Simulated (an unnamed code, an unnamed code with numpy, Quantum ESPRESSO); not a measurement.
# Quantum ESPRESSO and the unnamed code on the carriers of RbCl, part 2 of 2

Wanted: the same band-edge quantities of RbCl from two programs at one cell.

Quantum ESPRESSO 7.5 and the unnamed code; DFT LDA, scalar-relativistic, plane waves, PseudoDojo stringent norm-conserving pseudopotentials (the session's first sound run).

So far, mean eps_0 (ions relaxed, fixed cell): step 8 (modes, infrared intensities and the static constant …) 6.75.

## Step 11: Transport from the interpolated bands, the unnamed code

This step: DFT LDA, scalar-relativistic, plane waves, PAW (unnamed code with numpy post-processing).

Numbers from this step:

- hole density-of-states mass at 300 K: 4.85 m_e, all valleys
- electron density-of-states mass at 300 K: 0.343 m_e, all valleys; rough where light
- gap used: 5.102 eV

Mean of the diagonal. Seebeck coefficient against n-type doping:

```
n-type doping (cm^-3)  300 K (μV/K)  600 K (μV/K)  900 K (μV/K)
               1.0e17          -552          -643          -697
               1.0e18          -356          -445          -499
               3.0e18          -264          -352          -405
               1.0e19          -170          -252          -303
               3.0e19         -99.1          -167          -214
               1.0e20         -48.1         -91.6          -129
               3.0e20         -24.1         -48.1         -75.6
               1.0e21           -26         -51.8         -76.1
```

Mean of the diagonal. Seebeck coefficient against p-type doping:

```
p-type doping (cm^-3)  300 K (μV/K)  600 K (μV/K)  900 K (μV/K)
               1.0e17           914          1046          1099
               1.0e18           715           847           900
               3.0e18           621           752           806
               1.0e19           517           649           702
               3.0e19           424           554           607
               1.0e20           324           452           504
               3.0e20           241           359           410
               1.0e21           166           263           308
```

Settings: bands on 18×18×18 points, 1452 star functions (5 a point), sums on 105×105×105; no shift of the gap.

The thermal density-of-states mass of electrons, 0.34 mₑ, agrees with 0.33 mₑ from the curvature and the valley count.

## Step 12: Deformation potentials, the unnamed code

Numbers from this step:

| Property | Result |
| --- | --- |
| bulk modulus | 27 GPa |
| conduction volume potential | -3.908 eV, from the deepest semicore band |
| valence volume potential | 1.553 eV, from the deepest semicore band |
| C11 | 52.9 GPa |
| C44 | 13.3 GPa |
| volume deformation potential of the gap | -5.461 eV, dE_gap/dlnV |
| pressure coefficient of the gap | 202.5 meV/GPa |

Central differences at +-0.005; hydro per unit volume strain; trig: xy = yz = xz; mean over a degenerate set; potential at the nuclei: smooth potential under a Gaussian of 0.2 Å, mean over atoms; neither reference gives absolute potentials. Deformation, by row:

```
strain        band  point  kx (Å⁻¹)  ky (Å⁻¹)  kz (Å⁻¹)  dE/d(strain), from the electrostatic potential at the nuclei (eV)  the same from the deepest semicore band (eV)  lowest branch less the mean (eV)  highest branch less the mean (eV)
 hydro  conduction      Γ         0         0         0                                                             -4.668                                        -3.908                                 -                                  -
 hydro     valence      M         0     -0.83     -0.83                                                              0.794                                         1.553                                 -                                  -
    zz  conduction      Γ         0         0         0                                                             -4.668                                        -3.904                                 -                                  -
    zz     valence      M         0     -0.83     -0.83                                                              2.344                                         3.107                                 -                                  -
    zz     valence      M     -0.83     -0.83         0                                                             -2.315                                        -1.551                                 -                                  -
  trig  conduction      Γ         0         0         0                                                              0.012                                          0.01                                 -                                  -
  trig     valence      M         0     -0.83     -0.83                                                              0.001                                        -0.002                                 -                                  -
```

One per cent more volume, by uniform scaling, moves the gap of 5.10 eV by -55 meV.

## Step 13: Zone-centre phonons and dielectric response, the unnamed code

Phonons follow from the second derivative of the energy, found here by linear response.

This step: DFT LDA, scalar-relativistic, plane waves, PAW (unnamed code).

input.yaml

```yaml
crystal:
  lattice:
    - [3.784861856, 0.0, 0.0]
    - [0.0, 3.784861856, 0.0]
    - [0.0, 0.0, 3.784861856]
  atoms:
    - { symbol: Rb, position: [0.0, 0.0, 0.0] }
    - { symbol: Cl, position: [0.5, 0.5, 0.5] }
kpoints:
  mp_grid: { grid: [6, 6, 6] }
hamiltonian:
  xc: lda
scf:
  occupations: { method: fixed }
output:
  eigenvalues: true
phonons:
  method: dfpt
  dielectric: true
  rigid_motions: translations
```

On the command line:

```sh
dft run input.yaml --threads 4 --pin off --max-ram 9216MiB --backend cpu --events-out ev --progress --plain --runs-dir out
```

Run time: 4.1 s. Hardware: 4 threads of Arm Neoverse V2, shared host; peak memory 0.4 GiB.

This step gave:

* VBM k: 0, -0.5, -0.5
* CBM k: 0, 0, 0
* Γ frequencies: 0, 0, 0, 120.0, 120.0, 120.0 cm⁻¹ (negative: imaginary), no LO-TO term
* point group: m-3m

ε∞:

```
2.90 0.00 0.00
0.00 2.90 0.00
0.00 0.00 2.90
```

ε₀ (ions relaxed, fixed cell):

```
6.73 0.00 0.00
0.00 6.73 0.00
0.00 0.00 6.73
```

Born charge (rows field, columns displacement) (e), principal values of the symmetric part by kind of site:

```
atom  atoms with these values    low  middle   high   mean
 Rb1                        1   1.23    1.23   1.23   1.23
 Cl2                        1  -1.23   -1.23  -1.23  -1.23
```

In full for Cl2:

```
-1.23  0.00  0.00
 0.00 -1.23  0.00
 0.00  0.00 -1.23
```

The ions raise the dielectric constant from 2.90 to 6.73, as means over the axes. At Γ itself the modes leave out the LO-TO term; with it the longitudinal polar modes lie above their transverse partners.

## Step 14: Outcome

| Item | Value |
| --- | --- |
| gap | 5.10 (Quantum ESPRESSO), 5.10 (unnamed code) eV |
| electron conductivity mass | 0.336 (Quantum ESPRESSO), 0.332 (unnamed code) mₑ |
| Seebeck, n-type 1e19 cm⁻³, 300 K | -170 (Quantum ESPRESSO), -170 (unnamed code) µV/K |
| Seebeck, p-type 1e19 cm⁻³, 300 K | 516 (Quantum ESPRESSO), 517 (unnamed code) µV/K |
| volume deformation potential of the gap | -5.46 (Quantum ESPRESSO), -5.46 (unnamed code) eV |
| pressure coefficient of the gap | 202 (Quantum ESPRESSO), 202 (unnamed code) meV/GPa |
| bulk modulus | 27.1 (Quantum ESPRESSO), 27 (unnamed code) GPa |
| C44 | 13.5 (Quantum ESPRESSO), 13.3 (unnamed code) GPa |
| ε∞ | 2.91 (Quantum ESPRESSO), 2.90 (unnamed code) |
| static dielectric constant | 6.75 (Quantum ESPRESSO), 6.73 (unnamed code) |

**Reading.** The gaps differ by 1 meV. Among the quantities of the table that exceed 0.2 in their units, and the masses, the largest relative difference is in the C44 (1.5 %), and the median over these 10 is 0.2 %. The programs use different potentials, which explains part of the differences. Potentials of a single edge depend on each program's reference level, so only differences of edges are ranked here. The runs shown took (CPU time) 26 s in the unnamed code, on shared hosts. The structure was relaxed in Quantum ESPRESSO beforehand. The strained runs behind the potentials are not shown. Semilocal functionals usually give gaps that are too small, and light masses that are too light along with them. Spin–orbit coupling is left out, which can shift and split bands of the heavier elements.

[Launcher and loader lines and one remark on files are left out of these logs.]

[Logs are printed without paths, hosts, clocks, repeated set-up lines and the standing remarks that a program may print on its own settings, such as how far it seeks lower states.]

[Hosts, paths, dates, database ids (printed as entryN), source tags and the programs' standing remarks are cut or masked in the printed files.]
